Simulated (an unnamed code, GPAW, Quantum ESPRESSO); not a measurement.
# The (111) face of rock-salt SnSe (slab Sn5Se6): surface electronic structure, part 4 of 9

Aim: the bands that angle-resolved photoemission would see on the (111) face of rock-salt SnSe (slab Sn5Se6), and the vacuum level.

unnamed code, Quantum ESPRESSO 7.5 and GPAW 26.7.0; DFT, LDA, plane-wave PAW, default files, scalar-relativistic (the session's first sound run).

So far, work function, upper face (eV): step 3 (relaxing the atoms, LDA) 5.69; step 4 (bands by layer, LDA) 5.69; step 5 (with spin–orbit coupling, LDA spin-orbit) 5.67; step 6 (core levels by total-energy differences, LDA) 5.69.

## (7) Quantum ESPRESSO: self-consistent run

This step: DFT, LDA, plane waves, ultrasoft GBRV pseudopotentials, scalar-relativistic (Quantum ESPRESSO 7.5).

The main run's cell is run in Quantum ESPRESSO, with other potentials, to see which digits hang on the program.

Input file scf.in:

```
&control
  calculation = 'scf'
  prefix = 'pes'
  outdir = './tmp'
  pseudo_dir = './pp'
  tprnfor = .true.
/
&system
  ibrav = 0
  nat = 11
  ntyp = 2
  ecutwfc = 40.0
  ecutrho = 200.0
  occupations = 'smearing'
  nbnd = 70
  smearing = 'fd'
  degauss = 0.00367
/
&electrons
  conv_thr = 6.6e-08
  mixing_beta = 0.3
  electron_maxstep = 120
  mixing_mode = 'local-TF'
/
ATOMIC_SPECIES
Se 78.9710 se_lda_v1.uspp.F.UPF
Sn 118.7100 sn_lda_v1.4.uspp.F.UPF
CELL_PARAMETERS angstrom
 4.256782823 -0.000000000 0.000000000
 2.128391411 3.686482063 0.000000000
 0.000000000 0.000000000 30.378243103
ATOMIC_POSITIONS crystal
Se 0.666666667 0.666666667 0.766574926
Sn 0.333333333 0.333333333 0.724230135
Se 0.000000000 -0.000000000 0.662090930
Sn 0.666666667 0.666666667 0.614412430
Se 0.333333333 0.333333333 0.557206215
Sn 0.000000000 0.000000000 0.500000000
Se 0.666666667 0.666666667 0.442793785
Sn 0.333333333 0.333333333 0.385587570
Se 0.000000000 0.000000000 0.337909070
Sn 0.666666667 0.666666667 0.275769865
Se 0.333333333 0.333333333 0.233425074
K_POINTS automatic
12 12 1 0 0 0
```

Started as:

```sh
$ OMP_NUM_THREADS=1 mpirun -n 4 pw.x -nk 4 -in scf.in > scf.out
```

The log of the run:

```text
Program PWSCF v.7.5 starts

     This program is part of the open-source Quantum ESPRESSO suite
     for quantum simulation of materials; please cite
         "P. Giannozzi et al., J. Phys.:Condens. Matter 21 395502 (2009);
         "P. Giannozzi et al., J. Phys.:Condens. Matter 29 465901 (2017);
         "P. Giannozzi et al., J. Chem. Phys. 152 154105 (2020);
          URL
     in publications or presentations arising from this work. More details at

     Parallel version (MPI & OpenMP), running on       4 processor cores
     Number of MPI processes:                 4
     Threads/MPI process:                     1

     MPI processes distributed on     1 nodes
     12887 MiB available memory on the printing compute node when the environment starts

     Current dimensions of program PWSCF are:
     Max number of different atomic species (ntypx) = 10
     Max number of k-points (npk) =  40000
     Max angular momentum in pseudopotentials (lmaxx) =  4
     Message from routine setup:
     using ibrav=0 with symmetry is DISCOURAGED, use correct ibrav instead

     K-points division:     npool     =       4
     Subspace diagonalization in iterative solution of the eigenvalue problem:
     a serial algorithm will be used

     G-vector sticks info
     --------------------
     sticks:   dense  smooth     PW     G-vecs:    dense   smooth      PW
     Sum         889     721    211               153499   109815   17965

     Using Slab Decomposition

     bravais-lattice index     =            0
     lattice parameter (alat)  =       8.0442  a.u.
     unit-cell volume          =    3217.0134 (a.u.)^3
     number of atoms/cell      =           11
     number of atomic types    =            2
     number of electrons       =       106.00
     number of Kohn-Sham states=           70
     kinetic-energy cutoff     =      40.0000  Ry
     charge density cutoff     =     200.0000  Ry
     scf convergence threshold =      6.6E-08
     mixing beta               =       0.3000
     number of iterations used =            8  local-TF  mixing
     Exchange-correlation=  SLA  PZ   NOGX NOGC
                           (   1   1   0   0   0   0   0)

     celldm(1)=   8.044154  celldm(2)=   0.000000  celldm(3)=   0.000000
     celldm(4)=   0.000000  celldm(5)=   0.000000  celldm(6)=   0.000000

     crystal axes: (cart. coord. in units of alat)
               a(1) = (   1.000000  -0.000000   0.000000 )
               a(2) = (   0.500000   0.866025   0.000000 )
               a(3) = (   0.000000   0.000000   7.136432 )

     reciprocal axes: (cart. coord. in units 2 pi/alat)
               b(1) = (  1.000000 -0.577350  0.000000 )
               b(2) = (  0.000000  1.154701 -0.000000 )
               b(3) = ( -0.000000  0.000000  0.140126 )

     PseudoPot. # 1 for Se read from file:
     ./pp/se_lda_v1.uspp.F.UPF
     Pseudo is Ultrasoft + core correction, Zval =  6.0
     Generated by new atomic code, or converted to UPF format
     Using radial grid of  877 points,  6 beta functions with:
                l(1) =   0
                l(2) =   0
                l(3) =   1
                l(4) =   1
                l(5) =   2
                l(6) =   2
     Q(r) pseudized with  8 coefficients,  rinner =    1.300   1.300   1.300
                                                       1.300   1.300

     PseudoPot. # 2 for Sn read from file:
     ./pp/sn_lda_v1.4.uspp.F.UPF
     Pseudo is Ultrasoft + core correction, Zval = 14.0
     Generated by new atomic code, or converted to UPF format
     Using radial grid of  891 points,  6 beta functions with:
                l(1) =   0
                l(2) =   0
                l(3) =   1
                l(4) =   1
                l(5) =   2
                l(6) =   2
     Q(r) pseudized with  8 coefficients,  rinner =    1.350   1.350   1.350
                                                       1.350   1.350

     atomic species   valence    mass     pseudopotential
     Se                6.00    78.97100     Se( 1.00)
     Sn               14.00   118.71000     Sn( 1.00)

     12 Sym. Ops., with inversion, found

   Cartesian axes

     site n.     atom                  positions (alat units)
         1        Se     tau(   1) = (   1.0000000   0.5773503   5.4706102  )
         2        Sn     tau(   2) = (   0.5000000   0.2886751   5.1684194  )
         3        Se     tau(   3) = (   0.0000000   0.0000000   4.7249672  )
         4        Sn     tau(   4) = (   1.0000000   0.5773503   4.3847128  )
         5        Se     tau(   5) = (   0.5000000   0.2886751   3.9764645  )
         6        Sn     tau(   6) = (   0.0000000   0.0000000   3.5682162  )
         7        Se     tau(   7) = (   1.0000000   0.5773503   3.1599679  )
         8        Sn     tau(   8) = (   0.5000000   0.2886751   2.7517196  )
         9        Se     tau(   9) = (   0.0000000   0.0000000   2.4114653  )
        10        Sn     tau(  10) = (   1.0000000   0.5773503   1.9680130  )
        11        Se     tau(  11) = (   0.5000000   0.2886751   1.6658223  )

     number of k points=    19  Fermi-Dirac smearing, width (Ry)=  0.0037
                       cart. coord. in units 2pi/alat
        k(    1) = (   0.0000000   0.0000000   0.0000000), wk =   0.0138889
        k(    2) = (   0.0000000   0.0962250   0.0000000), wk =   0.0833333
        k(    3) = (   0.0000000   0.1924501   0.0000000), wk =   0.0833333
        k(    4) = (   0.0000000   0.2886751   0.0000000), wk =   0.0833333
        k(    5) = (   0.0000000   0.3849002   0.0000000), wk =   0.0833333
        k(    6) = (   0.0000000   0.4811252   0.0000000), wk =   0.0833333
        k(    7) = (   0.0000000  -0.5773503   0.0000000), wk =   0.0416667
        k(    8) = (   0.0833333   0.1443376   0.0000000), wk =   0.0833333
        k(    9) = (   0.0833333   0.2405626   0.0000000), wk =   0.1666667
        k(   10) = (   0.0833333   0.3367877   0.0000000), wk =   0.1666667
        k(   11) = (   0.0833333   0.4330127   0.0000000), wk =   0.1666667
        k(   12) = (   0.0833333  -0.6254628   0.0000000), wk =   0.1666667
        k(   13) = (   0.1666667   0.2886751   0.0000000), wk =   0.0833333
        k(   14) = (   0.1666667   0.3849002   0.0000000), wk =   0.1666667
        k(   15) = (   0.1666667  -0.6735753   0.0000000), wk =   0.1666667
        k(   16) = (   0.1666667  -0.5773503   0.0000000), wk =   0.0833333
        k(   17) = (   0.2500000  -0.7216878   0.0000000), wk =   0.0833333
        k(   18) = (   0.2500000  -0.6254628   0.0000000), wk =   0.1666667
        k(   19) = (   0.3333333  -0.5773503   0.0000000), wk =   0.0277778

[...]
estimated scf accuracy    <       0.00000877 Ry

     iteration # 14     ecut=    40.00 Ry     beta= 0.30
     Davidson diagonalization with overlap
     ethr =  8.28E-09,  avg # of iterations =  7.9

     negative rho (up, down):  2.564E-04 0.000E+00

     total energy              =   -1053.86130939 Ry
     estimated scf accuracy    <       0.00000338 Ry

     iteration # 15     ecut=    40.00 Ry     beta= 0.30
     Davidson diagonalization with overlap
     ethr =  3.19E-09,  avg # of iterations =  4.1

     negative rho (up, down):  3.397E-04 0.000E+00

     total energy              =   -1053.86131028 Ry
     estimated scf accuracy    <       0.00000057 Ry

     iteration # 16     ecut=    40.00 Ry     beta= 0.30
     Davidson diagonalization with overlap
     ethr =  5.36E-10,  avg # of iterations =  6.2

     negative rho (up, down):  3.899E-04 0.000E+00

     total energy              =   -1053.86131075 Ry
     estimated scf accuracy    <       0.00000019 Ry

     iteration # 17     ecut=    40.00 Ry     beta= 0.30
     Davidson diagonalization with overlap
     ethr =  1.83E-10,  avg # of iterations =  4.0

     negative rho (up, down):  4.080E-04 0.000E+00

     End of self-consistent calculation

          k = 0.0000 0.0000 0.0000 ( 13645 PWs)   bands (ev):

   -18.9854 -18.9854 -18.9740 -18.9719 -18.9719 -18.9377 -18.9377 -18.9375
   -18.9375 -18.9262 -18.9262 -18.9179 -18.9179 -18.9176 -18.9176 -18.7989
   -18.7989 -18.7989 -18.7989 -18.7884 -18.7884 -18.7745 -18.7745 -18.7745
   -18.7745 -11.5381 -11.4395 -11.0135 -10.7240 -10.4341 -10.3504  -5.2354
    -4.5340  -3.8550  -3.0427  -2.6468   0.1839   0.1839   0.1842   0.1842
     0.3770   0.3770   0.5038   0.5038   0.7233   0.7233   0.7271   0.7271
     0.7412   1.3026   1.5497   1.8529   1.9937   2.1301   2.5091   3.7381
     3.8721   3.8721   4.3691   4.3691   4.6227   5.1162   5.1162   5.3998
     5.9424   5.9424   6.2245   6.4937   6.4937   7.4655

          k = 0.0000 0.0962 0.0000 ( 13652 PWs)   bands (ev):

   -18.9861 -18.9845 -18.9735 -18.9724 -18.9719 -18.9390 -18.9388 -18.9371
   -18.9370 -18.9256 -18.9255 -18.9182 -18.9178 -18.9175 -18.9171 -18.8004
   -18.8004 -18.7984 -18.7984 -18.7875 -18.7875 -18.7747 -18.7747 -18.7740
   -18.7740 -11.4927 -11.3950 -10.9747 -10.6891 -10.4032 -10.3246  -5.1908
    -4.5270  -3.9015  -3.1955  -2.8906  -0.2482  -0.1245  -0.0494   0.0094
     0.1764   0.3189   0.3327   0.3770   0.4409   0.5505   0.7197   0.7391
     0.8516   1.4225   1.7616   2.0638   2.2375   2.2933   2.8993   3.3096
     3.7703   3.9950   4.4559   4.4984   4.9750   5.2185   5.2947   5.6429
     5.9680   6.0373   6.2602   6.4172   6.5392   7.5247

          k = 0.0000 0.1925 0.0000 ( 13670 PWs)   bands (ev):

[...]
6.2406   6.2847   6.5090   6.6110   6.7071   7.2531

          k = 0.0000 0.2887 0.0000 ( 13738 PWs)   bands (ev):

[...]
6.4187   6.6401   6.7017   6.9920   7.0299   7.2266

          k = 0.0000 0.3849 0.0000 ( 13764 PWs)   bands (ev):

[...]
6.3806   6.6817   7.0483   7.3454   7.4465   7.7012

          k = 0.0000 0.4811 0.0000 ( 13786 PWs)   bands (ev):

[...]
6.3984   7.0820   7.3767   7.8132   7.9147   7.9760

          k = 0.0000-0.5774 0.0000 ( 13738 PWs)   bands (ev):

[...]
6.4543   7.2134   7.4993   7.9610   8.1072   8.1717

          k = 0.0833 0.1443 0.0000 ( 13670 PWs)   bands (ev):

[...]
6.0855   6.2464   6.4206   6.4994   6.5386   7.6159

          k = 0.0833 0.2406 0.0000 ( 13699 PWs)   bands (ev):

[...]
6.3609   6.5103   6.5858   6.8643   6.9228   7.2659

          k = 0.0833 0.3368 0.0000 ( 13741 PWs)   bands (ev):

[...]
6.4888   6.5292   6.7830   7.1170   7.3064   7.5422

          k = 0.0833 0.4330 0.0000 ( 13760 PWs)   bands (ev):

[...]
6.6476   6.8612   6.9638   7.3366   7.7781   8.0482

          k = 0.0833-0.6255 0.0000 ( 13738 PWs)   bands (ev):

[...]
6.7629   7.0857   7.1953   7.7121   8.0581   8.2287

          k = 0.1667 0.2887 0.0000 ( 13760 PWs)   bands (ev):

[...]
6.6254   6.7655   6.7926   7.0118   7.3073   7.5479

          k = 0.1667 0.3849 0.0000 ( 13783 PWs)   bands (ev):

[...]
6.7351   6.9334   7.1802   7.2752   7.5875   7.7531

          k = 0.1667-0.6736 0.0000 ( 13763 PWs)   bands (ev):

[...]
6.8807   6.9969   7.2581   7.3559   7.8162   8.1507

          k = 0.1667-0.5774 0.0000 ( 13764 PWs)   bands (ev):

[...]
7.0388   7.1011   7.2641   7.4623   7.9341   8.1621

          k = 0.2500-0.7217 0.0000 ( 13782 PWs)   bands (ev):

[...]
6.8756   7.3177   7.4454   7.7496   7.8055   7.9268

          k = 0.2500-0.6255 0.0000 ( 13741 PWs)   bands (ev):

[...]
7.0829   7.3224   7.6203   7.6807   7.8816   8.0195

          k = 0.3333-0.5774 0.0000 ( 13740 PWs)   bands (ev):

   -18.9892 -18.9892 -18.9716 -18.9716 -18.9661 -18.9497 -18.9491 -18.9411
   -18.9411 -18.9156 -18.9156 -18.9146 -18.9140 -18.9139 -18.9139 -18.8140
   -18.8140 -18.8013 -18.8013 -18.7762 -18.7762 -18.7712 -18.7712 -18.7693
   -18.7693 -10.3758 -10.3757 -10.2713 -10.2713  -9.8805  -9.8805  -5.1950
    -5.1950  -5.0266  -5.0266  -4.9240  -2.2738  -2.2421  -2.2421  -1.9454
    -1.7746  -1.7746  -1.4502  -0.5450  -0.5450  -0.3655   0.2244   0.2244
     0.3006   1.5956   1.7039   1.7039   2.2533   2.2533   4.6899   4.7698
     4.7698   5.5970   5.9495   5.9495   6.3013   6.5360   6.5360   6.9511
     6.9511   7.6585   7.6585   7.6673   7.8490   8.7661

     the Fermi energy is     2.3853 ev

!    total energy              =   -1053.86131079 Ry
     estimated scf accuracy    <       0.00000002 Ry
     smearing contrib. (-TS)   =      -0.00430191 Ry
     internal energy E=F+TS    =   -1053.85700888 Ry

     The total energy is F=E-TS. E is the sum of the following terms:
     one-electron contribution =   -4508.82487214 Ry
     hartree contribution      =    2298.40224573 Ry
     xc contribution           =    -387.46694566 Ry
     ewald contribution        =    1544.03256319 Ry

     convergence has been achieved in  17 iterations

     negative rho (up, down):  4.080E-04 0.000E+00

     Forces acting on atoms (cartesian axes, Ry/au):

     atom    1 type  1   force =     0.00000000    0.00000000   -0.00007625
     atom    2 type  2   force =     0.00000000    0.00000000   -0.00033250
     atom    3 type  1   force =     0.00000000    0.00000000    0.00053241
     atom    4 type  2   force =     0.00000000    0.00000000   -0.00704997
     atom    5 type  1   force =     0.00000000    0.00000000   -0.01140815
     atom    6 type  2   force =    -0.00000000   -0.00000000    0.00000000
     atom    7 type  1   force =     0.00000000    0.00000000    0.01140815
     atom    8 type  2   force =     0.00000000    0.00000000    0.00704997
     atom    9 type  1   force =     0.00000000    0.00000000   -0.00053241
     atom   10 type  2   force =     0.00000000    0.00000000    0.00033250
     atom   11 type  1   force =     0.00000000    0.00000000    0.00007625

     Total force =     0.018987     Total SCF correction =     0.000427

     XML data file, charge density, pseudopotentials, collected wavefunctions

     Called by init_run:

     Called by electrons:

     Called by c_bands:

     Called by *egterg:

     Called by h_psi:

     General routines

     Parallel routines

=------------------------------------------------------------------------------=
   JOB DONE.
=------------------------------------------------------------------------------=
```

Numbers from this step:

```
free energy  : -14338.5136 eV
Fermi energy : 2.385 eV
```

## (8) Quantum ESPRESSO: planar potential

pp.x writes the bare plus Hartree potential and average.x takes its planar mean, whose flat part in the vacuum is the vacuum level.

Input file pp.in:

```
&inputpp
  prefix = 'pes'
  outdir = './tmp'
  filplot = 'v.dat'
  plot_num = 11
/
```

Input file average.in:

```
1
v.dat
1.0
400
3
3.779
```

Started as:

```sh
$ OMP_NUM_THREADS=1 pp.x -in pp.in > pp.out
$ OMP_NUM_THREADS=1 average.x < average.in > average.out
```

The log of the run:

```text
[banner, memory and clock lines left out]
Program POST-PROC v.7.5 starts

          URL

     ./tmp/pes.save/

     IMPORTANT: XC functional enforced from input :
     Exchange-correlation= PZ
                           (   1   1   0   0   0   0   0)
     Any further DFT definition will be discarded
     Please, verify this is what you really want

     G-vector sticks info

     negative rho (up, down):  4.080E-04 0.000E+00

     Calling punch_plot, plot_num =  11
     Writing data to file  v.dat
     Message from routine chdens:
     namelist plot not found or invalid, exiting
```

Numbers from this step:

```yaml
work_function_upper_face: 5.692 eV
work_function_lower_face: 5.692 eV
```

The planar mean, electrostatic potential oscillates, so the rows of the table below give means over windows of 1.67 Å about each position, cut where the curve ends. Its maxima inside the range that stand out by 2 % of the span (Å: eV): 7.7: -6.33, 9.4: -0.0751, 10.9: -4.43, 12.7: -1.32, 14.3: -1.38, 16.1: -1.38, 17.7: -1.32, 19.4: -4.43, 21.0: -0.0751, 22.6: -6.33. Its minima: 7.1: -9.10, 8.4: -8.47, 10.3: -9.03, 11.7: -8.51, 13.4: -8.66, 15.2: -8.43, 16.9: -8.66, 18.7: -8.51, 20.0: -9.03, 22.0: -8.47, 23.2: -9.10.

From the Fermi level. The planar mean, electrostatic potential by z; means over each step:

| z (Å) | planar mean, electrostatic potential (eV) |
| --- | --- |
| 0.83 | 5.69 |
| 2.50 | 5.69 |
| 4.17 | 5.68 |
| 5.84 | 3.63 |
| 7.51 | -7.45 |
| 9.18 | -3.76 |
| 10.86 | -6.94 |
| 12.52 | -4.87 |
| 14.20 | -4.92 |
| 15.86 | -4.92 |
| 17.54 | -4.93 |
| 19.20 | -6.84 |
| 20.88 | -3.88 |
| 22.55 | -7.74 |
| 24.21 | 1.37 |
| 25.88 | 5.65 |
| 27.55 | 5.69 |
| 29.23 | 5.69 |

[end of part 4 of 9]

[Logs are printed without paths, hosts, clocks, repeated set-up lines and the standing remarks that a program may print on its own settings, such as how far it seeks lower states.]

[Hosts, paths, dates, database ids (printed as entryN), source tags and the programs' standing remarks are cut or masked in the printed files.]

[Maps of the electrostatic potential energy from the unnamed code leave out the sawtooth potential of an applied field or a dipole correction, so their vacuum need not be flat; work functions include it.]
